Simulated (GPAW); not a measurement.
# Optical response of BaO, part 2 of 2

Aim: the dielectric function of BaO, and the optical constants that follow from it. The cell comes from an older database entry, whose edges can differ from later determinations, mostly by under a per cent.

GPAW 26.7.0; DFT, PBE, plane-wave PAW (GPAW data sets), scalar-relativistic, RPA, optical limit.

So far. Step 2 (Ground state): There is a gap, 2.07 eV on this mesh (points off the mesh can give less), so no carriers' term is needed.

The database entry behind the starting cell differs from later determinations by our own check (about 0.7 % short), so it need not match the best structure at ambient conditions.

## Step 4: Dielectric function, RPA (continued)

Some rows of df_x.csv (energy; Re and Im without local fields; Re and Im with them):

```text
0.000000, 4.465401, 0.000000, 4.084475, 0.000000
0.429336, 4.482652, 0.012308, 4.100229, 0.011240
0.878195, 4.540956, 0.027721, 4.153481, 0.025324
1.347938, 4.661380, 0.052884, 4.263520, 0.048340
1.840057, 4.913276, 0.128557, 4.493891, 0.117727
2.356191, 5.242602, 0.552824, 4.791737, 0.502351
2.898142, 5.061152, 0.787110, 4.622366, 0.715278
3.467895, 4.892283, 0.905608, 4.471527, 0.824527
4.067647, 4.989053, 1.227689, 4.576439, 1.137988
4.699832, 5.186885, 1.839740, 4.770575, 1.699358
5.367152, 5.304409, 2.260840, 4.844732, 2.111968
6.072622, 5.649651, 3.376824, 5.184666, 3.158928
6.819608, 3.787528, 4.407421, 3.322570, 4.193712
7.611886, 2.825311, 6.232499, 2.506032, 5.806252
8.453705, 0.964125, 4.701309, 0.684175, 4.327126
9.349861, -0.092946, 3.440284, -0.216474, 3.181996
10.305790, -0.005429, 1.624356, -0.249878, 1.576159
11.327680, 1.085224, 0.790181, 0.601916, 0.719067
12.422601, 1.836360, 1.455400, 1.094393, 1.349045
13.598673, 2.225904, 2.205636, 1.156317, 1.220466
```

Values under the direct gap are tails of Lorentzian lines. Im ε, E ∥ x or z against photon energy; read off at these points:

```csv
photon energy (eV),"Im ε, E ∥ x or z"
0.000,0
0.250,0.00643
0.500,0.0132
0.750,0.0209
1.000,0.0301
1.250,0.0422
1.500,0.0605
1.750,0.0951
2.000,0.200
2.250,0.397
2.500,0.780
2.750,0.717
3.000,0.863
3.250,0.917
3.500,0.807
3.750,0.963
4.000,1.21
4.250,1.01
4.500,1.64
4.750,1.63
5.000,1.82
5.250,2.29
5.500,2.13
5.750,2.71
6.000,3.12
6.250,3.93
6.500,4.45
6.656,4.86
6.750,4.54
7.000,4.23
7.250,4.61
7.500,5.53
7.612,5.81
7.750,5.63
8.000,5.21
8.250,3.83
8.454,4.33
8.500,4.23
8.750,3.67
9.000,3.48
9.250,3.35
9.500,2.88
9.750,2.48
10.000,2.16
10.250,1.63
10.500,1.39
10.750,1.03
11.000,0.980
11.250,0.757
11.500,0.664
11.750,0.735
12.000,0.982
12.250,1.36
12.500,1.28
12.750,0.976
13.000,1.24
13.169,1.53
13.250,1.43
13.500,1.23
13.750,1.18
```

The Re ε, E ∥ x or z by photon energy:

```csv
photon energy (eV),"Re ε, E ∥ x or z"
0.0,4.08
0.5,4.11
1.0,4.18
1.5,4.32
2.0,4.62
2.5,4.75
3.0,4.63
3.5,4.50
4.0,4.60
4.5,5.14
5.0,5.17
5.5,5.10
6.0,5.01
6.5,4.53
7.0,3.67
7.5,3.28
8.0,0.489
8.5,0.507
9.0,0.362
9.5,-0.373
10.0,-0.547
10.5,-0.170
11.0,0.305
11.5,0.821
12.0,1.44
12.5,1.02
13.0,1.54
13.5,1.14
```

The refractive index n and extinction k by photon energy:

```csv
photon energy (eV),n,k
0.0,2.02,0
0.5,2.03,0.00326
1.0,2.04,0.00736
1.5,2.08,0.0146
2.0,2.15,0.0465
2.5,2.19,0.178
3.0,2.16,0.200
3.5,2.13,0.189
4.0,2.16,0.280
4.5,2.30,0.357
5.0,2.31,0.394
5.5,2.30,0.463
6.0,2.34,0.669
6.5,2.33,0.954
7.0,2.15,0.982
7.5,2.20,1.25
8.0,1.69,1.54
8.5,1.54,1.37
9.0,1.39,1.25
9.5,1.13,1.28
10.0,0.916,1.18
10.5,0.785,0.887
11.0,0.816,0.601
11.5,0.969,0.343
12.0,1.26,0.389
12.5,1.15,0.555
13.0,1.32,0.467
13.5,1.19,0.520
```

The reflectivity at normal incidence, E ∥ x or z has structure finer than the step of the table below, so its rows give means over 0.5 eV, whole bins alone (the curve runs from 0 to 14.0 eV). Peaks (eV: height): 7.97: 29.7, 10.03: 27.9, 13.17: 7.91.

Table of reflectivity at normal incidence, E ∥ x or z by photon energy; means over each step:

```csv
photon energy (eV),"reflectivity at normal incidence, E ∥ x or z (%)"
0.5,11.5
1.0,11.8
1.5,12.3
2.0,13.3
2.5,13.8
3.0,13.5
3.5,13.6
4.0,14.4
4.5,15.8
5.0,16.6
5.5,17.5
6.0,20.0
6.5,22.5
7.0,21.3
7.5,25.2
8.0,27.7
8.5,24.9
9.0,24.6
9.5,26.2
10.0,25.9
10.5,20.4
11.0,10.6
11.5,3.51
12.0,4.39
12.5,6.14
13.0,5.90
13.5,6.22
```

Values under the direct gap are tails of Lorentzian lines. The Im ε, E ∥ x or z by photon energy; read off at these points:

```csv
photon energy (eV),without local fields,with local fields
0.000,0,0
0.250,0.00704,0.00643
0.500,0.0145,0.0132
0.750,0.0228,0.0209
1.000,0.0329,0.0301
1.250,0.0462,0.0422
1.500,0.0662,0.0605
1.750,0.104,0.0951
2.000,0.218,0.200
2.250,0.433,0.397
2.500,0.857,0.780
2.750,0.776,0.717
3.000,0.949,0.863
3.250,1.00,0.917
3.500,0.887,0.807
3.750,1.08,0.963
4.000,1.31,1.21
4.250,1.11,1.01
4.500,1.79,1.64
4.750,1.76,1.63
5.000,1.98,1.82
5.250,2.43,2.29
5.500,2.30,2.13
5.750,2.93,2.71
6.000,3.33,3.12
6.250,4.19,3.93
6.500,4.70,4.45
6.656,5.11,4.86
6.750,4.75,4.54
7.000,4.53,4.23
7.250,4.98,4.61
7.500,5.96,5.53
7.612,6.23,5.81
7.750,6.02,5.63
8.000,5.52,5.21
8.250,4.14,3.83
8.454,4.70,4.33
8.500,4.60,4.23
8.750,4.04,3.67
9.000,3.86,3.48
9.250,3.63,3.35
9.500,3.09,2.88
9.750,2.65,2.48
10.000,2.27,2.16
10.250,1.68,1.63
10.500,1.43,1.39
10.750,1.08,1.03
11.000,1.04,0.980
11.250,0.820,0.757
11.500,0.753,0.664
11.750,0.837,0.735
12.000,1.08,0.982
12.250,1.47,1.36
12.500,1.38,1.28
12.750,1.14,0.976
13.000,1.63,1.24
13.250,2.08,1.43
13.500,2.13,1.23
13.750,2.25,1.18
```

From ε follow the optical constants at some laser and lamp lines:

```csv
wavelength (nm),n,k,R (%),1/α
1064,2.05,0.009,11.9,9.2 µm
800,2.08,0.016,12.3,4.0 µm
633,2.14,0.040,13.2,1.3 µm
365,2.12,0.208,13.2,140 nm
308,2.16,0.275,14.1,89 nm
248,2.31,0.394,16.8,50 nm
193,2.35,0.924,22.1,17 nm
```

Below the direct gap, k and the depth come from the tails of the Lorentzian lines, not from transitions.

Rows near the edge hang on the gap, which this functional as a rule makes too small, and phonon-assisted absorption is left out.

## Step 5: What came out

| Quantity | Value |
| --- | --- |
| electronic dielectric constant ε∞, mean over x, y and z (by symmetry where fewer were run) (RPA) | 4.08 |
| main peak of Im epsilon, first axis | 7.61 eV |
| centre of weight of the strongest loss peak in the window, first axis | 10.9 eV |

At this level (PBE, RPA) BaO has ε∞ = 4.08 and n = 2.03 at 1550 nm, and Im ε peaks at 7.6 eV. On the mesh the gap is 1.98 eV and the least direct gap 2.07 eV, so on this mesh the band edges lie at different points. Local fields change the static value along x from 4.47 to 4.08 (-9 %). Distinct maxima of Im ε, read by a parabola through the highest points, lie at 6.65 eV (4.9), 7.61 eV (5.8), 8.44 eV (4.3) and 13.16 eV (1.5). Excitons and phonon-assisted transitions are missing; PBE gaps are as a rule too small, which pulls the onset down and ε∞ up. Spin-orbit coupling is left out although heavy atoms are present. The sum runs over mesh points, so small or evenly spaced maxima can still be ripples of the mesh. In this version of GPAW the matrix elements of the optical limit are incomplete, which can lower ε − 1 by up to a tenth where first-row anions or d states rule, and shift it by more in d metals.

Run times and hardware (GPAW, PBE, BaO, 2 atoms, cutoff 500 eV), all on 1 thread of Arm Neoverse V1, shared host:

| run | k-mesh | local-field cutoff | wall time |
| --- | --- | --- | --- |
| SCF | 7×7×7 | – | 6.9 s |
| states at fixed density | 11×11×11 | – | 52 s |
| dielectric function | 11×11×11 | 50 eV | 8.7 s |

Each time is that of one step. Some steps read the files of earlier runs, which need not all be listed here.

[Machine, clock and banner lines and Python warnings are left out of the logs.]

[Logs are printed without paths, hosts, clocks, repeated set-up lines and the standing remarks that a program may print on its own settings, such as how far it seeks lower states.]

[Hosts, paths, dates, database ids (printed as entryN), source tags and the programs' standing remarks are cut or masked in the printed files.]
